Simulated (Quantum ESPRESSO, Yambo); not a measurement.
NaCl (Fm-3m), treated twice.

The database entry behind the starting cell differs from later determinations by our own check (an axis about 0.4 % short against later determinations), so it need not match the best structure at ambient conditions.

```xyz
2
Lattice="0.0000 2.8100 2.8100 2.8100 0.0000 2.8100 2.8100 2.8100 0.0000" Properties=species:S:1:pos:R:3 pbc="T T T"
Na    0.0000    0.0000    0.0000
Cl    2.8100    2.8100    2.8100
```

The cell and positions come from the Crystallography Open Database and are kept as given unless a step says otherwise.

The first (Yambo, G0W0 on PBE, norm-conserving files, 4×4×4 mesh, 108 bands, screening to 163.3 eV, Godby-Needs plasmon pole) moved the gap on the mesh from 5.15 eV to 8.05 eV.

**Question.** What gap does the second give (Yambo, evGW on PBE, norm-conserving files, 4×4×4 mesh, 108 bands, screening to 163.3 eV, Godby-Needs plasmon pole, carried to self-consistency)?

9.11 eV, that is +1.07 eV from the first. Updating W too weakens the screening and widens the gap further.

The 4×4×4 mesh is coarse for this cell, which bears on the long-range parts of exchange and screening.

Measured cost of this study's runs, whether or not they are used above (PBE, NaCl, 2 atoms, cutoff 76 Ry), all on 4 MPI ranks of Arm Neoverse V1, shared host:

| program | run | k-mesh | bands | runs | wall time |
| --- | --- | --- | --- | --- | --- |
| Quantum ESPRESSO's pw.x | SCF | 6×6×6 | – | 1 | 4.3 s |
| Quantum ESPRESSO's pw.x | states at fixed density | 4×4×4 | 108 | 1 | 6.8 s |

Each time is that of one step. Some steps read the files of earlier runs, which need not all be listed here.

[Paths, hosts, dates, memory and timing lines, banners, echoed tables and standing remarks are left out of the program output.]

[Logs are printed without paths, hosts, clocks, repeated set-up lines and the standing remarks that a program may print on its own settings, such as how far it seeks lower states.]

[Runs of the session that timed out or met a known fault of the program may be left out.]

[Hosts, paths, dates, database ids (printed as entryN), source tags and the programs' standing remarks are cut or masked in the printed files.]

[This study's Quantum ESPRESSO runs used version 7.5.]
